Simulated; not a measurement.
# hypothetical GdCrAs: which magnetic order is lowest

Wanted: the moments of hypothetical GdCrAs and the energy of each order that was tried.

Program: an electronic-structure code. Level of theory: PBEsol with U = 7.8 eV on Gd f; plane-wave spin-polarised DFT, collinear, default PAW files, relaxation of atoms and cell. Results are calculated unless marked as measured.

Most raw output is cut from this account.

In doubt: warnings of the run leave room for a lower electronic state (step 7), so energies may not be the lowest and differences between runs may mislead.

## Step 1: The structure

Symmetry: P-6m2, No. 187, hexagonal system. Conventional cell: a = 4.081 Å, b = 4.081 Å, c = 4.001 Å, α = 90.00°, β = 90.00°, γ = 120.00°. Nearest to Gd lie 6 Cr at 3.09 Å and 6 As at 3.09 Å. Nearest to Cr lie 3 As at 2.36 Å and 6 Gd at 3.09 Å. As has 3 Cr at 2.36 Å and 6 Gd at 3.09 Å nearest. invented: CeNiAs (P-6m2) with Cr for Ni, Gd for Ce. Farther neighbours are not listed.

Structure file:

```cif
data_structure
_symmetry_space_group_name_H-M 'P 1'
_symmetry_Int_Tables_number 1
_cell_length_a 4.0808
_cell_length_b 4.0808
_cell_length_c 4.0010
_cell_angle_alpha 90.000
_cell_angle_beta 90.000
_cell_angle_gamma 120.000
_cell_volume 57.70
loop_
_atom_site_label
_atom_site_type_symbol
_atom_site_fract_x
_atom_site_fract_y
_atom_site_fract_z
_atom_site_occupancy
Gd1 Gd 0.66667 0.33333 0.00000 1
Cr2 Cr 0.33333 0.66667 0.50000 1
As3 As 0.00000 0.00000 0.50000 1
```

## Step 2: Coarse relaxation

Lattice and positions are set free, within the symmetry that the program keeps.

Input file input.yaml:

```yaml
crystal:
  lattice:
    - [4.080809, 0.0, 0.0]
    - [-2.040405, 3.534085, 0.0]
    - [0.0, 0.0, 4.000964]
  atoms:
    - { symbol: Gd, position: [0.66666667, 0.33333333, 0.0], spin: 7.0 }
    - { symbol: Cr, position: [0.33333333, 0.66666667, 0.5], spin: 2.5 }
    - { symbol: As, position: [0.0, 0.0, 0.5] }
magnetization:
  spin_polarized: true
kpoints:
  mp_grid: { grid: [8, 8, 6] }
hamiltonian:
  xc: pbesol
  hubbard:
    sites: [{ species: Gd, l: f, u_eff: 7.8 }]
    projectors: ortho-atomic
scf:
  occupations: { method: fermi_dirac, width: 0.15 }
  lower_state_search: "off"
relax:
  adjacent_minimum: "off"
  f_tol: 0.05
  max_steps: 40
  cell: { stress_tol: 0.5 }
```

The run is started by

```bash
> dft run input.yaml --threads 2 --pin off --max-ram 5120MiB --backend cpu --events-out ev --progress --plain --runs-dir out
```

Wall time 53 s (2 threads of Arm Neoverse V1, shared host); peak memory 0.5 GiB.

Step by step:

```tsv
step	energy less that of the first step (eV)	largest force component (eV/Å)	pressure (GPa)	volume (Å³)
1	0.0000	0.0000	8.10	57.70
2	-0.1334	0.0000	-0.39	62.16
3	-0.1489	0.0000	-0.06	61.32
4*	-0.1508	0.0000	0.02	61.32
```

Relaxation steps marked * repeat the geometry before them on a plane-wave basis chosen anew for their cell, so energy and pressure can jump there.

Forces are held to the 12 operations that the run works with; a distortion that breaks them can't arise in this run.

```tsv
conventional cell, symmetrised	before	after	change
a (Å)	4.081	4.243	+4.0 %
b (Å)	4.081	4.243	+4.0 %
c (Å)	4.001	3.933	-1.7 %
volume (Å³/atom)	19.23	20.44	+6.3 %
```

The relaxed structure:

```xyz
3
Lattice="4.2434 0.0000 0.0000 -2.1217 3.6749 0.0000 0.0000 0.0000 3.9326" Properties=species:S:1:pos:R:3 pbc="T T T"
Gd    2.1217    1.2250    0.0000
Cr    0.0000    2.4499    1.9663
As    0.0000    0.0000    1.9663
```

The relaxation ends with a pressure of 0.02 GPa.

## Step 3: Relaxing the structure

This relaxation starts from the cell in which the run before ended, with a plane-wave basis chosen for that cell.

input.yaml, the sections that differ from step 2:

```yaml
crystal:
  lattice:
    - [4.24340146, 3.0e-07, 0.0]
    - [-2.12170099, 3.67489332, 0.0]
    - [0.0, 0.0, 3.93255338]
  atoms:
    - { symbol: Gd, position: [0.66666667, 0.33333333, 0.0], spin: 7.0 }
    - { symbol: Cr, position: [0.33333333, 0.66666667, 0.5], spin: 2.5 }
    - { symbol: As, position: [0.0, 0.0, 0.5] }
kpoints:
  mp_grid: { grid: [10, 10, 10] }
relax:
  adjacent_minimum: "off"
  f_tol: 0.01
  max_steps: 60
  cell: {}
# magnetization, hamiltonian, scf: as in step 2
```

Run time: 1.9 min. Hardware: 2 threads; peak memory 0.64 GiB.

Step by step:

```tsv
step	energy less that of the first step (eV)	largest force component (eV/Å)	pressure (GPa)	volume (Å³)
1	0.0000	0.0000	0.05	61.32
2	-0.0003	0.0000	0.07	61.22
3	-0.0003	0.0000	-0.03	61.28
4*	-0.0003	0.0000	-0.03	61.28
```

Relaxation steps marked * repeat the geometry before them on a plane-wave basis chosen anew for their cell, so energy and pressure can jump there.

Forces are held to the 12 operations that the run works with; a distortion that breaks them can't arise in this run.

```tsv
conventional cell, symmetrised	before	after	change
a (Å)	4.243	4.250	+0.2 %
b (Å)	4.243	4.250	+0.2 %
c (Å)	3.933	3.918	-0.4 %
volume (Å³/atom)	20.44	20.43	-0.1 %
```

Final coordinates:

```xyz
3
Lattice="4.2499 0.0000 0.0000 -2.1249 3.6805 0.0000 0.0000 0.0000 3.9177" Properties=species:S:1:pos:R:3 pbc="T T T"
Gd    2.1249    1.2268    0.0000
Cr    0.0000    2.4537    1.9588
As    0.0000    0.0000    1.9588
```

## Step 4: Start 1: ferro ++

A self-consistent run from these starting moments shows which magnetic state they lead to.

All moments start parallel, the simplest order.

input.yaml, the sections that differ from step 3:

```yaml
crystal:
  lattice:
    - [4.24986476, 3.0e-07, 0.0]
    - [-2.12493264, 3.6804907, 0.0]
    - [0.0, 0.0, 3.91765669]
  atoms:
    - { symbol: Gd, position: [0.66666667, 0.33333333, 0.0], spin: 7.0 }
    - { symbol: Cr, position: [0.33333333, 0.66666667, 0.5], spin: 2.5 }
    - { symbol: As, position: [0.0, 0.0, 0.5] }
scf:
  occupations: { method: fermi_dirac, width: 0.15 }
checkpoint:
  write: ground.run
  compress: false
  write_wavefunctions: false
  write_every: 100000
# magnetization, kpoints, hamiltonian: as in step 3
# relax: removed
```

The job ended after 73 s (2 threads; peak memory 0.73 GiB; 2.4 min of CPU time).

Site moment by atom:

```tsv
atom	site moment (μB)
Gd1	7.19
Cr2	3.04
As3	-0.04
```

The run ends ferromagnetic, with moments up to 7.19 μB.

## Step 5: Start 2: ferri +−

Opposed moments come next; the k mesh has the same density, so that energies compare.

Changes to input.yaml since step 4:

```diff
@@ -7,3 +7,3 @@
     - { symbol: Gd, position: [0.66666667, 0.33333333, 0.0], spin: 7.0 }
-    - { symbol: Cr, position: [0.33333333, 0.66666667, 0.5], spin: 2.5 }
+    - { symbol: Cr, position: [0.33333333, 0.66666667, 0.5], spin: -2.5 }
     - { symbol: As, position: [0.0, 0.0, 0.5] }
```

It took 54 s on 2 threads; peak memory 0.64 GiB.

Site moment by atom:

```tsv
atom	site moment (μB)
Gd1	7.02
Cr2	-3.07
As3	-0.03
```

The run ends ferrimagnetic, with moments up to 7.02 μB, 13.1 meV an atom above the first run in free energy.

## Step 6: Run 3 (antiferro q=(0,1/2,0) +−+−)

Wavevectors q are in fractions of the reciprocal vectors of the first cell as typed.

This order needs a doubled cell of 6 atoms.

input.yaml, the sections that differ from step 5:

```yaml
crystal:
  lattice:
    - [4.24986476, 3.0e-07, 0.0]
    - [-4.24986528, 7.3609814, 0.0]
    - [0.0, 0.0, 3.91765669]
  atoms:
    - { symbol: Gd, position: [0.66666667, 0.166666665, 0.0], spin: 7.0 }
    - { symbol: Gd, position: [0.66666667, 0.666666665, 0.0], spin: -7.0 }
    - { symbol: Cr, position: [0.33333333, 0.333333335, 0.5], spin: 2.5 }
    - { symbol: Cr, position: [0.33333333, 0.833333335, 0.5], spin: -2.5 }
    - { symbol: As, position: [0.0, 0.0, 0.5] }
    - { symbol: As, position: [0.0, 0.5, 0.5] }
kpoints:
  mp_grid: { grid: [10, 5, 10] }
# magnetization, hamiltonian, scf, checkpoint: as in step 5
```

The job ended after 5.7 min (2 threads; peak memory 1.8 GiB).

Site moment by atom:

```tsv
atom	site moment (μB)
Gd1	7.14
Gd2	-7.14
Cr3	2.83
Cr4	-2.83
As5	0.00
As6	0.00
```

The run ends antiferromagnetic, with moments up to 7.14 μB, 10.4 meV an atom above the first run in free energy.

## Step 7: Run 4 (antiferro q=(0,1/2,0) +−−+)

The cell is doubled to 6 atoms to hold this order.

input.yaml, the sections that differ from step 6:

```yaml
crystal:
  lattice:
    - [4.24986476, 3.0e-07, 0.0]
    - [-4.24986528, 7.3609814, 0.0]
    - [0.0, 0.0, 3.91765669]
  atoms:
    - { symbol: Gd, position: [0.66666667, 0.166666665, 0.0], spin: 7.0 }
    - { symbol: Gd, position: [0.66666667, 0.666666665, 0.0], spin: -7.0 }
    - { symbol: Cr, position: [0.33333333, 0.333333335, 0.5], spin: -2.5 }
    - { symbol: Cr, position: [0.33333333, 0.833333335, 0.5], spin: 2.5 }
    - { symbol: As, position: [0.0, 0.0, 0.5] }
    - { symbol: As, position: [0.0, 0.5, 0.5] }
# magnetization, kpoints, hamiltonian, scf, checkpoint: as in step 6
```

Elapsed: 5.6 min, on 2 threads; peak memory 1.8 GiB; 11 min of CPU time.

The run ends antiferromagnetic, with moments up to 7.12 μB, 9.57 meV an atom above the first run in free energy.

## Step 8: Energies of the orders

Lowest of the starts tried; no proof of the ground state. Ranking, by row:

```tsv
typed order	final state	order kept	energy over the lowest (meV an atom)	energy (meV a magnetic atom)	largest moment (μB)	net moment (μB a cell)	atoms
ferro ++	ferromagnetic	yes	0	0	7.191	11	3
antiferro q=(0,1/2,0) +--+	antiferromagnetic	yes	9.575	14.36	7.118	0	6
antiferro q=(0,1/2,0) +-+-	antiferromagnetic	yes	10.39	15.59	7.139	0	6
ferri +-	ferrimagnetic	yes	13.07	19.61	7.018	3.37	3
```

## Step 9: Outcome

* lowest state found: ferromagnetic (typed ferro ++)
* largest site moment in that state: 7.19 μB
* net moment a cell in that state: 11 μB
* next state: antiferromagnetic, 14.4 meV a magnetic atom higher

**Reading.** Of the runs that finished, the ferromagnetic state from the start «ferro ++» lies lowest, with moments up to 7.19 μB, 14 meV a magnetic atom below the next, an antiferromagnetic state. These are free energies at a smearing of 0.15 eV. Over both relaxations the volume changed by +6.2 %. The shortest Cr–Cr distance went from 4.00 to 3.92 Å.

What this leaves open: Only free energies at a smearing of 0.15 eV are compared; with states at the Fermi level the differences shift at zero width. Only the starts of this study were tried, which is no proof of the ground state: further patterns and wavevectors are not in the ranking. The 4f shell is half filled, so it carries no orbital moment to first order.

[Logs and program files are shortened in this print: banners, set-up blocks, solver, clock and traceback lines can be left out without a mark of their own.]

[Logs are printed without paths, hosts, clocks, repeated set-up lines and the standing remarks that a program may print on its own settings, such as how far it seeks lower states.]

[Hosts, paths, dates, database ids (printed as entryN), source tags and the programs' standing remarks are cut or masked in the printed files.]

[Where a cell is said to come from a database of computed structures, the database is the Materials Project.]
